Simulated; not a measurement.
# Angle-resolved view of trilayer T-CdCl2, part 4 of 4

Wanted: the bands by layer, the work function or ionisation potential, and valence spectra of trilayer T-CdCl2. Spin–orbit coupling is left out of the bands unless a step names it.

DFT, PBEsol, plane-wave PAW, default files, scalar-relativistic.

So far, gap on the k-mesh (eV): step 2 (relaxing the atoms) 3.55; step 3 (layer-resolved bands, DOS and potential) 3.55; step 4 (field of 0.05 V/Å) 3.53; step 5 (field of 0.1 V/Å) 3.46; step 6 (field of 0.2 V/Å) 3.20.

## Step 7: Field of 0.3 V/Å (continued)

Electronic bands along the path, in eV, zero at the valence-band maximum; v1 is the highest filled band, c1 the lowest empty one:

```
  point     v4     v3     v2     v1    c1    c2
      K  -0.82  -0.71  -0.28  -0.20  4.46  4.97
halfway  -0.73  -0.65  -0.28  -0.09  4.15  4.65
      Γ  -0.53  -0.43   0.00   0.00  2.90  3.61
halfway  -0.73  -0.57  -0.21  -0.03  3.96  4.48
      M  -0.67  -0.58  -0.08  -0.03  3.78  4.33
halfway  -0.79  -0.67  -0.23  -0.10  4.16  4.69
      K  -0.82  -0.71  -0.28  -0.20  4.46  4.97
```

Side by side:

```
              quantity  this run  base run  difference
gap on the k-mesh (eV)    2.8952    3.5531      -0.658
```

One result that differs is the gap on the k-mesh, 2.90 eV against 3.55 eV.

## Step 8: Field of 0.4 V/Å

A field of 0.4 V/Å is put across the sheets, as a gate would, with the atoms held; the dipole correction keeps the images out.

input.yaml

```yaml
crystal:
  lattice:
    - [3.8500000002, 0.0, 0.0]
    - [-1.9250000001, 3.3341978048, 0.0]
    - [0.0, 0.0, 29.55]
  atoms:
    - { symbol: Cl, position: [0.6666666667, 0.3333333333, 0.7360822048] }
    - { symbol: Cd, position: [0.0, 0.0, 0.6886179758] }
    - { symbol: Cl, position: [0.3333333333, 0.6666666667, 0.6414857309] }
    - { symbol: Cl, position: [0.0, 0.0, 0.5472040725] }
    - { symbol: Cd, position: [0.3333333333, 0.6666666667, 0.5] }
    - { symbol: Cl, position: [0.6666666667, 0.3333333333, 0.4527959275] }
    - { symbol: Cl, position: [0.3333333333, 0.6666666667, 0.3585142691] }
    - { symbol: Cd, position: [0.6666666667, 0.3333333333, 0.3113820242] }
    - { symbol: Cl, position: [0.0, 0.0, 0.2639177952] }
kpoints:
  mp_grid: { grid: [12, 12, 1] }
  band_path:
    path:
      - [0.3333333333333, 0.3333333333333, 0.0]
      - [0.0, 0.0, 0.0]
      - [0.5, 0.0, 0.0]
      - [0.3333333333333, 0.3333333333333, 0.0]
    npoints: 16
scf:
  occupations: { method: fermi_dirac, width: 0.02 }
  n_extra_bands: 13
hamiltonian:
  xc: pbesol
  pseudopotentials: { kind: paw }
output:
  forces: true
  write_potential: true
  volumetric_format: []
  fatbands: true
efield:
  axis: 3
  dipole_correction: true
  amplitude: 0.4
```

Run with:

```sh
$ dft run input.yaml --threads 4 --pin off --max-ram 11264MiB --backend cpu --events-out ev --progress --plain --runs-dir out
```

Numbers of over 12 decimals in the logs are rounded to 6 here.

Output:

```text
[...]
Crystal: 9 atoms, lattice volume = 379.323 Å³
Basis set: ecut = 420 eV, 7407 PW (Γ), exchange–correlation on 54×54×400 points (8 copies of the dense FFT grid, shifted against one another)
Bands: 64, of which v1, the nominal top of the filled ones, is band 51 counted from 1 (50 counted from 0)
Symmetry: 6 space group operations
k-points: 19 of 144 (time reversal used)
[...]
SCF iter   1: F=—  HF=-30928.531110 eV  |F-HF|=—  |Δ(HF+E_count)|=         —  Δρ=2.45e-2  dr2=5.03e0  ethr=3.10e-3  p=0.459 e·Å  D=2.19e-1 V/Å  ΔV_dip=-6.47 eV  dr2_dipole=4.06e-2  V_vac-E_F(+/−)=7.82/3.88 eV  ⟨swp⟩=9.4  Hψ=5528  notcnv=0  defer=16
[...]
SCF iter   9: F=-30926.828919 eV  HF=-30926.828919 eV  |F-HF|=1.80e-9  |Δ(HF+E_count)|=   6.76e-8  Δρ=9.45e-7  dr2=3.54e-9  ethr=9.80e-11  p=0.331 e·Å  D=1.58e-1 V/Å  ΔV_dip=-4.66 eV  dr2_dipole=4.84e-11  V_vac-E_F(+/−)=8.71/2.97 eV  ⟨swp⟩=26.7  Hψ=10848  notcnv=0
[...]
SCF 1 converged in 9 iterations: F = -30926.828919 eV  dr2 = 3.54e-9
[...]
SCF converged after 9 iterations
Free energy (F): -30926.828919 eV
[...]
Internal energy: -30926.828919 eV  (E = F + TS)
E sigma→0 (E₀):  -30926.828919 eV
Fermi energy:    0.935002 eV
Dipole field:    D = 0.157691 V/Å  (p = 0.330564 e·Å, saw-weighted, corrected)
Work function:   not extracted (applied field tilts the vacuum); planar V_es + V_field profile in the machine report
[...]
--- Forces (eV/Å), atoms counted from 1 ---
  atom   1  Cl    -0.00000000    -0.00000000    -0.03373084
  atom   2  Cd     0.00000000     0.00000000     0.23855471
  atom   3  Cl     0.00000000     0.00000000    -0.08691790
  atom   4  Cl     0.00000000    -0.00000000    -0.11467997
  atom   5  Cd     0.00000000     0.00000000     0.19910221
  atom   6  Cl    -0.00000000     0.00000000    -0.08441163
  atom   7  Cl     0.00000000    -0.00000000    -0.11190772
  atom   8  Cd     0.00000000     0.00000000     0.15838374
  atom   9  Cl     0.00000000     0.00000000    -0.16439485
  max |Σ_I F_I| component: 2.24e-6 eV/Å
--- Band table (eV; the first three rows and the last of 19) ---
  k-point 0: bands = [... 47 lower, -1.0054, -0.8498, -0.3749, -0.3749, 2.1944, 3.0626, 3.8452, 4.3470, ... 9 higher]
  k-point 1: bands = [... 47 lower, -1.0400, -0.8036, -0.5243, -0.3832, 2.4074, 3.2437, 3.9974, 4.5657, ... 9 higher]
  k-point 2: bands = [... 47 lower, -1.0917, -0.9029, -0.6875, -0.3983, 2.8742, 3.6334, 4.3398, 4.9677, ... 9 higher]
  k-point 18: bands = [... 47 lower, -1.3797, -1.2514, -0.6677, -0.5793, 3.7344, 4.4164, 5.1065, 6.8010, ... 9 higher]
```

It took 41 s on 4 threads of Arm Neoverse V2, shared host; peak memory 1.1 GiB; 2.7 min of CPU time.

This step gave:

```yaml
free_energy: -30926.8289 eV
fermi_energy: 0.9350 eV
gap_on_the_k_mesh: 2.569 eV
gap_on_the_path: 2.569 eV
least_direct_gap_on_the_path: 2.569 eV
dipole_of_the_cell_along_the_normal: 0.331 e*A
```

The electronic bands at the labelled points (eV, zero at the valence-band maximum; v1 is the highest filled band, c1 the lowest empty one):

```
  point     v4     v3     v2     v1    c1    c2
      K  -1.00  -0.88  -0.29  -0.20  4.11  4.79
halfway  -0.83  -0.77  -0.29  -0.12  3.80  4.47
      Γ  -0.63  -0.47   0.00   0.00  2.57  3.44
halfway  -0.78  -0.74  -0.24  -0.03  3.61  4.30
      M  -0.85  -0.76  -0.10  -0.04  3.44  4.15
halfway  -0.96  -0.85  -0.24  -0.11  3.81  4.51
      K  -1.00  -0.88  -0.29  -0.20  4.11  4.79
```

The two runs compared:

```csv
quantity,this run,base run,difference
gap on the k-mesh (eV),2.5693,3.5531,-0.984
```

One result that differs is the gap on the k-mesh, 2.57 eV against 3.55 eV.

## Step 9: Results

| Item | Value |
| --- | --- |
| ionisation potential | 7.84 eV |
| electron affinity (Kohn–Sham) | 4.28 eV |
| Cd 4d centre of the filled part above −10 eV, from the plotted curve, middle | -5.99 eV |

In words: The valence top of trilayer T-CdCl2 lies 7.84 eV below the vacuum and the lowest empty level 4.28 eV. The gap on the path is indirect, from a point between K and Γ to Γ. At 21.2 eV the valence spectrum has its highest listed peaks within 10.8 eV at 0.3 eV (Cl 3p), 1.4 eV (Cl 3p), 1.6 eV (Cl 3p), 2.5 eV (Cl 3p) and 6.1 eV (Cd 4d). At 1486.7 eV the valence spectrum has its highest listed peak within 13 eV at 6.1 eV (Cd 4d). The shell named is the one with most of the intensity, cross sections included, not always the one with most states there. In the main run, from 1486.7 eV towards hard X-rays the Cl 3s share grows by 17 points, as its cross section falls more slowly with photon energy than those of the shells it gains on. With a field of 0.4 V/Å along the normal, the gap moves from 3.55 to 2.57 eV. The in-plane lattice is the parent's, not this functional's own, and band edges are sensitive to such strain. Semilocal functionals put filled localised shells such as Cd 4d too near the top of the filled states. Spin–orbit coupling is left out, which matters for the heavy atoms here. The affinity uses the Kohn–Sham gap, which is too small, so the true affinity is lower and the true ionisation potential usually higher.

[Logs are printed without paths, hosts, clocks, repeated set-up lines and the standing remarks that a program may print on its own settings, such as how far it seeks lower states.]

[Hosts, paths, dates, database ids (printed as entryN), source tags and the programs' standing remarks are cut or masked in the printed files.]

[Maps of the electrostatic potential energy from the program leave out the sawtooth potential of an applied field or a dipole correction, so their vacuum need not be flat; work functions include it.]
